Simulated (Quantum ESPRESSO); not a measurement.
# Angle-resolved view of monolayer T-TaS2, part 4 of 4

Aim: the bands that angle-resolved photoemission would see on monolayer T-TaS2, and the vacuum level. The plain 1×1 cell leaves out the charge-density wave that the real sheet forms. Spin–orbit coupling is left out of the bands unless a step names it.

Quantum ESPRESSO 7.5; DFT, PBEsol, plane waves, ultrasoft GBRV pseudopotentials, scalar-relativistic.

So far: Set-up; Relaxation; Self-consistent run; Planar potential and vacuum level; Bands by layer.

### 5. Bands by layer (continued)

A(k,E), middle over k along the path and E. Zero: Fermi level.

Ten even steps from '_' (0.03 eV⁻¹) to '@' (2.75 eV⁻¹), each cell a mean:
```
++::______..::......::==++==--::::::--++--::::::::::....::++
..::--::::..::==++====--::--==--::----..____........::::::..
____..======::......__________..::::..____..==**++--....____
__::++**++++--..______________________..==%%%%%%%%%%##--..__
==++::......::==..________________::++%%%%++--::::==++@@%%==
@@**--::........--::__________::++##++::..____________..==@@
--==++**++==------====::..::==**--..__________________..----
____..::--==++====++##@@%%@@**--..__________________..::..__
____________........::==**==::----::..____________..::______
______________________........____..----::::....::..________
____________________::..__..::..______....::::::..__________
______________....::::______..::::::::..........____________
________....__..::::..........::............__......________
__......____..::..______..______..______..........::::....__
====::::::--::::......::::::..::::::::........____..::::--==
....::====....::::::==******++--::::::::--==------------::..
__......::--::..::--::......::--::..::--::....::::........__
--::::::--==++++::..____________::----::......____......::--
......::::......--::..______..::--::::::..______________....
__________________..::------::..________....________....____
____________________________________________........________
____________________________________________________________
```
Columns: k along the path (Å⁻¹) from 0 to 2.96; rows upwards: E (eV) from -7.7 to 4.47.

Peaks of A(k,E) at the labelled points: for each region the eleven nearest the zero at most, each over 6 % of that point's highest, and the highest may be left out; weight and spread sum the levels within three half widths or 0.3 eV, so near peaks share levels. Peaks of the spectral function, the first 40 of 58 rows:

```
point  weight on  E (eV)  A (1/eV)  weight near the peak  rms spread of levels (eV)
    K      total   -5.44     8.543                     6                      0.078
    K      total   -3.62     8.587                     6                      0.076
    K      total    1.64     7.176                     6                      0.171
    K      total    4.42     6.407                     4                          0
    K        top   -5.44     2.328                 1.651                      0.079
    K        top    -3.6     2.601                 1.859                      0.079
    K        top    1.66     1.081                 0.761                       0.13
    K        top    4.42      1.18                 0.737                          0
    K     middle   -5.42     1.531                 1.034                       0.07
    K     middle   -3.66     1.984                 1.269                      0.044
    K     middle    1.34     2.793                 3.275                      0.175
    K     middle    1.64     3.754                 3.275                      0.175
    K     middle    4.42     2.672                 1.666                          0
    Γ      total   -6.34      3.26                     2                          0
    Γ      total      -4     6.508                     4                          0
    Γ      total   -2.66     3.462                     2                          0
    Γ      total   -0.78     6.902                     4                          0
    Γ      total    0.04     7.499                     6                      0.179
    Γ      total    4.14     8.842                     8                      0.223
    Γ        top   -6.34     0.775                 0.478                          0
    Γ        top      -4      1.02                 0.617                          0
    Γ        top   -2.66     0.969                 0.573                          0
    Γ        top   -0.78     2.308                 1.411                          0
    Γ        top    0.06     0.708                 0.683                      0.184
    Γ        top     0.4     0.847                 0.683                      0.184
    Γ        top    4.14     2.461                 2.294                       0.23
    Γ     middle   -6.34      1.39                 0.857                          0
    Γ     middle      -4     2.779                 1.726                          0
    Γ     middle   -2.66      0.61                 0.324                          0
    Γ     middle   -0.74      0.62                 0.213                          0
    Γ     middle    0.04     4.156                 3.028                      0.148
    Γ     middle     4.1     2.366                 1.624                      0.158
    M      total   -6.92      3.27                     2                          0
    M      total    -4.9      3.85                     4                      0.255
    M      total    -4.4     4.347                     6                      0.375
    M      total   -4.02     4.138                     4                      0.203
    M      total   -2.86     3.595                     2                          0
    M      total   -2.02     3.602                     2                          0
    M      total   -1.14     3.449                     2                          0
    M      total    2.46     3.644                     4                      0.281
```

States with weight above 0.08 nearest the zero at K of the zone, within the window kept, -6.9 to 4.5 eV (levels that the program groups as degenerate share a row):

```
E (eV)  weight, total  weight, top  weight, middle  spin
 -3.66           2.00         0.54            0.58  down
 -3.66           2.00         0.54            0.58    up
 -3.50           1.00         0.39            0.05  down
 -3.50           1.00         0.39            0.05    up
  1.29           1.00         0.06            0.61    up
  1.29           1.00         0.06            0.61  down
  1.66           2.00         0.32            1.03    up
  1.66           2.00         0.32            1.03  down
  4.41           2.00         0.37            0.83    up
  4.41           2.00         0.37            0.83  down
```

States with weight above 0.08 nearest the zero at Γ of the zone, within the window kept, -6.9 to 4.5 eV (levels that the program groups as degenerate share a row):

```
E (eV)  weight, total  weight, top  weight, middle  spin
 -4.01           2.00         0.31            0.86  down
 -4.01           2.00         0.31            0.86    up
 -2.67           1.00         0.29            0.16  down
 -2.67           1.00         0.29            0.16    up
 -0.78           2.00         0.70            0.11  down
 -0.78           2.00         0.70            0.11    up
  0.04           2.00         0.13            1.23    up
  0.04           2.00         0.13            1.23  down
  0.42           1.00         0.21            0.28    up
  0.42           1.00         0.21            0.28  down
```

States with weight above 0.08 nearest the zero at M of the zone, within the window kept, -6.9 to 4.5 eV (levels that the program groups as degenerate share a row):

```
E (eV)  weight, total  weight, top  weight, middle  spin
 -2.86           1.00         0.30            0.20  down
 -2.86           1.00         0.30            0.20    up
 -2.02           1.00         0.35            0.09  down
 -2.02           1.00         0.35            0.09    up
 -1.14           1.00         0.20            0.33    up
 -1.14           1.00         0.20            0.33  down
  2.46           1.00         0.01            0.85    up
  2.46           1.00         0.01            0.85  down
  3.02           1.00         0.04            0.70    up
  3.02           1.00         0.04            0.70  down
```

### 6. Summary of results

| Item | Value |
| --- | --- |
| work function | 5.04 eV |

What this shows: The Fermi level of monolayer T-TaS2 lies 5.04 eV below the vacuum. This material forms a charge-density wave below an ordering temperature, which the 1×1 cell can't hold. The k-mesh is coarse for a metal, so the DOS at the Fermi level and fine peaks carry mesh artefacts. The in-plane lattice is the parent's, not this functional's own. Small or evenly spaced maxima in the DOS and spectra can be ripples of the k-mesh. Spin–orbit coupling is left out, which matters for the heavy atoms here.

Measured cost of this study's runs, whether or not they are used above (TaS2, 3 atoms, cutoff 544.2 eV), on shared hosts:

| program | run | level | k-mesh | hardware | wall time |
| --- | --- | --- | --- | --- | --- |
| Quantum ESPRESSO's pw.x | relaxation of atoms | PBEsol+D3(BJ), spin-polarised | 6×6×1 | 4 MPI ranks of Arm Neoverse V1 | 1.7 min |
| Quantum ESPRESSO's pw.x | SCF | PBEsol, spin-polarised | 12×12×1 | 4 MPI ranks of Arm Neoverse V1 | 37 s |
| Quantum ESPRESSO's pp.x and average.x | post-processing | PBEsol | 12×12×1 | 1 thread of Arm Neoverse V1 | 2.3 s |
| Quantum ESPRESSO's pw.x | bands at fixed density | PBEsol, spin-polarised | – | 4 MPI ranks of Arm Neoverse V1 | 43 s |

Each time is that of one step. Some steps read the files of earlier runs, which need not all be listed here.

[Logs are printed without paths, hosts, clocks, repeated set-up lines and the standing remarks that a program may print on its own settings, such as how far it seeks lower states.]

[Hosts, paths, dates, database ids (printed as entryN), source tags and the programs' standing remarks are cut or masked in the printed files.]

[Maps of the electrostatic potential energy from the unnamed code leave out the sawtooth potential of an applied field or a dipole correction, so their vacuum need not be flat; work functions include it.]
